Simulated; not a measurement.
# The gap of MoS2 (P6_3/mmc): a ladder of methods and an error budget, part 3 of 3

Wanted: the gap of MoS2 (P6_3/mmc) by functionals, hybrids and G0W0, carried to the basis limit, with what remains uncertain.

Density functionals, hybrids, G0W0, plane waves, PAW. Known limits of the many-body steps: not at the basis limit; no spin-orbit coupling; coarse k mesh.

So far. Step 11 (G0W0, 6×6×2 mesh, 688 empty bands, screening to 200 eV): Against the run with 6×6×2 mesh, 243 empty bands, screening to 100 eV, the gap moves by +0.05 eV.

The database entry behind the starting cell differs from later determinations by our own check (about 0.3 % long), so it need not match the best structure at ambient conditions.

In doubt: masses and optical values from hybrid runs of this build are listed as unsure (steps 12, 14), which bears on the screening that GW takes from such a start.

## (12) G0W0@HSE06, 6×6×2 mesh, 688 empty bands, screening to 200 eV

The same correction from a different start measures what one shot leaves open.

This step: G0W0 on HSE06, plane waves, PAW.

File input.yaml:

```yaml
crystal:
  lattice:
    - [3.169, 0.0, 0.0]
    - [-1.5845, 2.7444345046, 0.0]
    - [0.0, 0.0, 12.324]
  atoms:
    - { symbol: Mo, position: [0.3333333333, 0.6666666667, 0.25] }
    - { symbol: Mo, position: [0.6666666667, 0.3333333333, 0.75] }
    - { symbol: S, position: [0.3333333333, 0.6666666667, 0.623] }
    - { symbol: S, position: [0.6666666667, 0.3333333333, 0.123] }
    - { symbol: S, position: [0.3333333333, 0.6666666667, 0.877] }
    - { symbol: S, position: [0.6666666667, 0.3333333333, 0.377] }
kpoints:
  mp_grid: { grid: [6, 6, 2] }
hamiltonian:
  xc: hse06
scf:
  occupations: { method: fixed }
gw:
  n_empty_bands: 688
  ecut_chi: 200.0
  qp_bands: [v2, c2]
  qp_kpoints: band_edges
  screening: { model: contour_deformation }
```

Command:

```bash
$ dft run input.yaml --threads 3 --pin off --max-ram 64512MiB --backend cuda --events-out ev --progress --plain --runs-dir out --devices 1 --max-vram 24GiB  # rebuilt from the run's record
```

Numbers of over 12 decimals in the logs are rounded to 6 here.

Log:

```text
GPUs: using 1 of 1 available (devices: 1).
[...]
GPU FFT provider: cuFFT
GPU libraries: cuBLAS 13.8.1, cuFFT 12.4.0, cuSOLVER 12.3.2
Crystal: 6 atoms, lattice volume = 107.183 Å³
Basis set: ecut = 420 eV, 2081 PW (Γ)
Bands: 32, of which v1, the nominal top of the filled ones, is band 26 counted from 1 (25 counted from 0)
Symmetry: 24 space group operations
[...]
k-points: 14 of 72
[...]
1    27     13.3482   -13.5449    -4.3955   -17.9261  0.7651    13.3339    13.3339  root
     1    28     13.3482   -13.5449    -4.3955   -17.9261  0.7651    13.3339    13.3339  root
[...]
13    25      9.8266   -19.1029     0.2711   -18.8397  0.7640     9.8346     9.8346  root
    13    26      9.8266   -19.1029     0.2711   -18.8397  0.7640     9.8346     9.8346  root
    13    27     12.0384   -15.9811    -3.9353   -20.0458  0.7575    12.1680    12.1678  root
    13    28     12.0384   -15.9811    -3.9353   -20.0458  0.7575    12.1680    12.1678  root
[key lines of the parts left out:]
Free energy (F): -13531.565462 eV
Fermi energy:    10.522562 eV
```

It took 73 s on 1 × NVIDIA H100 80GB HBM3 (shared by 3 runs) with 3 threads of AMD EPYC 7R13 (Zen 3), shared host; peak memory 2.9 GiB; 1.7 min of CPU time.

Numbers from this step:

```
bands summed                                 : 714
RPA ε∞ on this mesh (eigenvalues)            : 5.127, 11.85, 11.85
plane waves in the screening matrix          : 701
G0W0 gap on the mesh                         : 1.474 eV
k of the valence top                         : 0, 0, 0
k of the conduction bottom                   : 0.1667, 0.1667, 0
starting gap on the mesh                     : 1.444 eV
least direct G0W0 gap on the computed points : 2.235 eV
```

Against the run with 6×6×2 mesh, 688 empty bands, screening to 200 eV on PBE, the gap moves by +0.22 eV, while the start moved by +0.56 eV.

## (13) G0W0@PBE, 6×6×2 mesh, 688 empty bands, screening to 200 eV, plasmon pole

A plasmon pole stands in for the full frequency dependence of the screening; this run shows what that costs in accuracy.

This step: G0W0 on PBE, plane waves, PAW.

Edit input.yaml of step 12 so:

```diff
@@ -15,3 +15,3 @@
 hamiltonian:
-  xc: hse06
+  xc: pbe
 scf:
@@ -23,2 +23,2 @@
   qp_kpoints: band_edges
-  screening: { model: contour_deformation }
+  screening: { model: godby_needs }
```

Log:

```text
GPUs: using 1 of 1 available (devices: 1).
[...]
GPU FFT provider: cuFFT
GPU libraries: cuBLAS 13.8.1, cuFFT 12.4.0, cuSOLVER 12.3.2
Crystal: 6 atoms, lattice volume = 107.183 Å³
Basis set: ecut = 420 eV, 2081 PW (Γ)
Bands: 32, of which v1, the nominal top of the filled ones, is band 26 counted from 1 (25 counted from 0)
Symmetry: 24 space group operations
[...]
k-points: 14 of 72
[...]
1    28     12.9998   -13.7331    -4.3755   -18.4521  0.7764    13.3438    13.3433  root
[...]
13    25     10.2018   -19.2682     0.3730   -18.8105  0.7730    10.1170    10.1170  root
    13    26     10.2018   -19.2682     0.3730   -18.8105  0.7730    10.1170    10.1170  root
    13    27     11.9456   -16.1207    -3.9886   -20.5422  0.7714    12.3791    12.3785  root
    13    28     11.9456   -16.1207    -3.9886   -20.5422  0.7714    12.3791    12.3785  root
[key lines of the parts left out:]
SCF converged after 7 iterations
Free energy (F): -13525.540647 eV
Fermi energy:    10.896774 eV
```

The job ended after 47 s (1 × NVIDIA H100 80GB HBM3 (shared by 3 runs) with 3 threads; peak memory 4.8 GiB).

Numbers from this step:

```
bands summed                                 : 714
plasmon-pole fit frequency                   : 25.86 eV
RPA ε∞ on this mesh (eigenvalues)            : 6.227, 14.96, 14.96
plane waves in the screening matrix          : 701
G0W0 gap on the mesh                         : 1.262 eV
k of the valence top                         : 0, 0, 0
k of the conduction bottom                   : 0.1667, 0.1667, 0
starting gap on the mesh                     : 0.8857 eV
least direct G0W0 gap on the computed points : 2.156 eV
```

Against the run with 6×6×2 mesh, 688 empty bands, screening to 200 eV, the gap moves by +0.004 eV.

## (14) G0W0@PBE0, 6×6×2 mesh, 688 empty bands, screening to 200 eV

This step: G0W0 on PBE0, plane waves, PAW.

Edit input.yaml of step 13 so:

```diff
@@ -15,3 +15,3 @@
 hamiltonian:
-  xc: pbe
+  xc: pbe0
 scf:
@@ -23,2 +23,2 @@
   qp_kpoints: band_edges
-  screening: { model: godby_needs }
+  screening: { model: contour_deformation }
```

Log:

```text
GPUs: using 1 of 1 available (devices: 1).
[...]
GPU FFT provider: cuFFT
GPU libraries: cuBLAS 13.8.1, cuFFT 12.4.0, cuSOLVER 12.3.2
Crystal: 6 atoms, lattice volume = 107.183 Å³
Basis set: ecut = 420 eV, 2081 PW (Γ)
Bands: 32, of which v1, the nominal top of the filled ones, is band 26 counted from 1 (25 counted from 0)
Symmetry: 24 space group operations
[...]
k-points: 14 of 72
[...]
1    27     13.7031   -13.5349    -4.3096   -17.5654  0.7815    13.4247    13.4239  root
     1    28     13.7031   -13.5349    -4.3096   -17.5654  0.7815    13.4247    13.4239  root
[...]
13    25      9.4823   -19.0984     0.2302   -19.1533  0.7818     9.7668     9.7674  root
    13    26      9.4823   -19.0984     0.2302   -19.1533  0.7818     9.7668     9.7674  root
    13    27     12.3605   -15.9612    -3.8570   -19.6844  0.7757    12.2268    12.2266  root
    13    28     12.3605   -15.9612    -3.8570   -19.6844  0.7757    12.2268    12.2266  root
[key lines of the parts left out:]
Free energy (F): -13531.529881 eV
Fermi energy:    10.188729 eV
```

Run time: 74 s. Hardware: 1 × NVIDIA H100 80GB HBM3 (shared by 3 runs) with 3 threads; peak memory 2.9 GiB.

This step gave:

| Item | Value |
| --- | --- |
| bands summed | 714 |
| RPA ε∞ on this mesh (eigenvalues) | 4.733, 10.23, 10.23 |
| plane waves in the screening matrix | 701 |
| G0W0 gap on the mesh | 1.605 eV |
| k of the valence top | 0, 0, 0 |
| k of the conduction bottom | 0.1667, 0.1667, 0 |
| starting gap on the mesh | 2.111 eV |
| least direct G0W0 gap on the computed points | 2.360 eV |

Against the run with 6×6×2 mesh, 688 empty bands, screening to 200 eV on HSE06, the gap moves by +0.13 eV, while the start moved by +0.67 eV.

## (15) The ladder

Times are wall times on 1 × NVIDIA H100 80GB HBM3 (shared by 3 runs) with 3 threads of AMD EPYC 7R13 (Zen 3), shared host, good to a factor of about two. G0W0 rows are gaps on the mesh, lowered by the amount that the mesh misses the start's edges, a rough step that assumes the same correction there.

```csv
level,gap (eV),least direct gap (eV),time
PBE,0.88,1.65,6.3 s
LDA,0.81,1.65,8.1 s
PBE+SOC,0.88,1.62,4.1 s
r2SCAN,0.99,1.76,3.9 s
HSE06,1.44,2.12,18 s
PBE0,2.11,2.78,21 s
DDH-PBE0,1.27,2.02,38 s
G0W0@PBE (243 empty bands),1.21,-,12 s
G0W0@PBE (688 empty bands),1.26,-,30 s
G0W0@HSE06 (688 empty bands),1.47,-,73 s
"G0W0@PBE (688 empty bands, plasmon pole)",1.26,-,47 s
G0W0@PBE0 (688 empty bands),1.61,-,74 s
```

## (16) Adding up the best estimate

```csv
term,eV,running total (eV)
"G0W0 on the mesh, top rung",1.258,1.258
"to the limit, by a line in one over the bands through the two top rungs",+0.031,1.288
"spin-orbit change, from PBE",−0.005,1.283
```

Changes that are not added in, each against a run with equal bands and cutoff:

```csv
change,eV
start HSE06,+0.22
plasmon pole in place of full frequency,+0.004
start PBE0,+0.35
```

## (17) Results

```
PBE gap                                        : 0.88 eV, indirect
HSE06                                          : 1.44 eV
PBE0                                           : 2.11 eV
DDH-PBE0                                       : 1.27 eV
G0W0, top rung on the mesh                     : 1.26 eV
best estimate, G0W0@PBE with spin-orbit change : 1.28 eV
GW settings of the top rung                    : 6×6×2 mesh, 688 empty bands, screening to 200 eV
known limits                                   : one-shot GW, static lattice; one k mesh, untested; coarse k mesh
```

What this shows: The best estimate for G0W0@PBE is 1.28 eV, indirect by PBE+SOC, against 0.88 eV at the start (both with spin-orbit coupling). The limit rests on the two highest rungs, unchecked by another pair. Of the changes left open the largest, +0.35 eV, comes from starting at PBE0. Among the functionals DDH-PBE0 comes nearest: −0.02 eV from the estimate without its spin-orbit term (1.29 eV). That ranking leans on the start chosen for G0W0. The RPA ε∞ on the GW mesh averages 12.0 against 12.4 from perturbation theory, which takes a denser mesh of its own and holds the xc response as well. All runs took 5.9 min, 67 % of it in G0W0. The 6×6×2 mesh is coarse for this cell (its supercell is 19 Å along the shortest edge). The RPA ε∞ on it, from the PBE start, is 6.23 and 14.96; such meshes misread the long-range screening, most where the gap is narrow.

[Paths, hosts, dates, memory and timing lines, banners, echoed tables and standing remarks are left out of the program output.]

[Logs are printed without paths, hosts, clocks, repeated set-up lines and the standing remarks that a program may print on its own settings, such as how far it seeks lower states.]

[Runs of the session that timed out or met a known fault of the program may be left out.]

[Cells called generated may have been cut or substituted from an entry of the Crystallography Open Database or the Materials Project.]

[Hosts, paths, dates, database ids (printed as entryN), source tags and the programs' standing remarks are cut or masked in the printed files.]
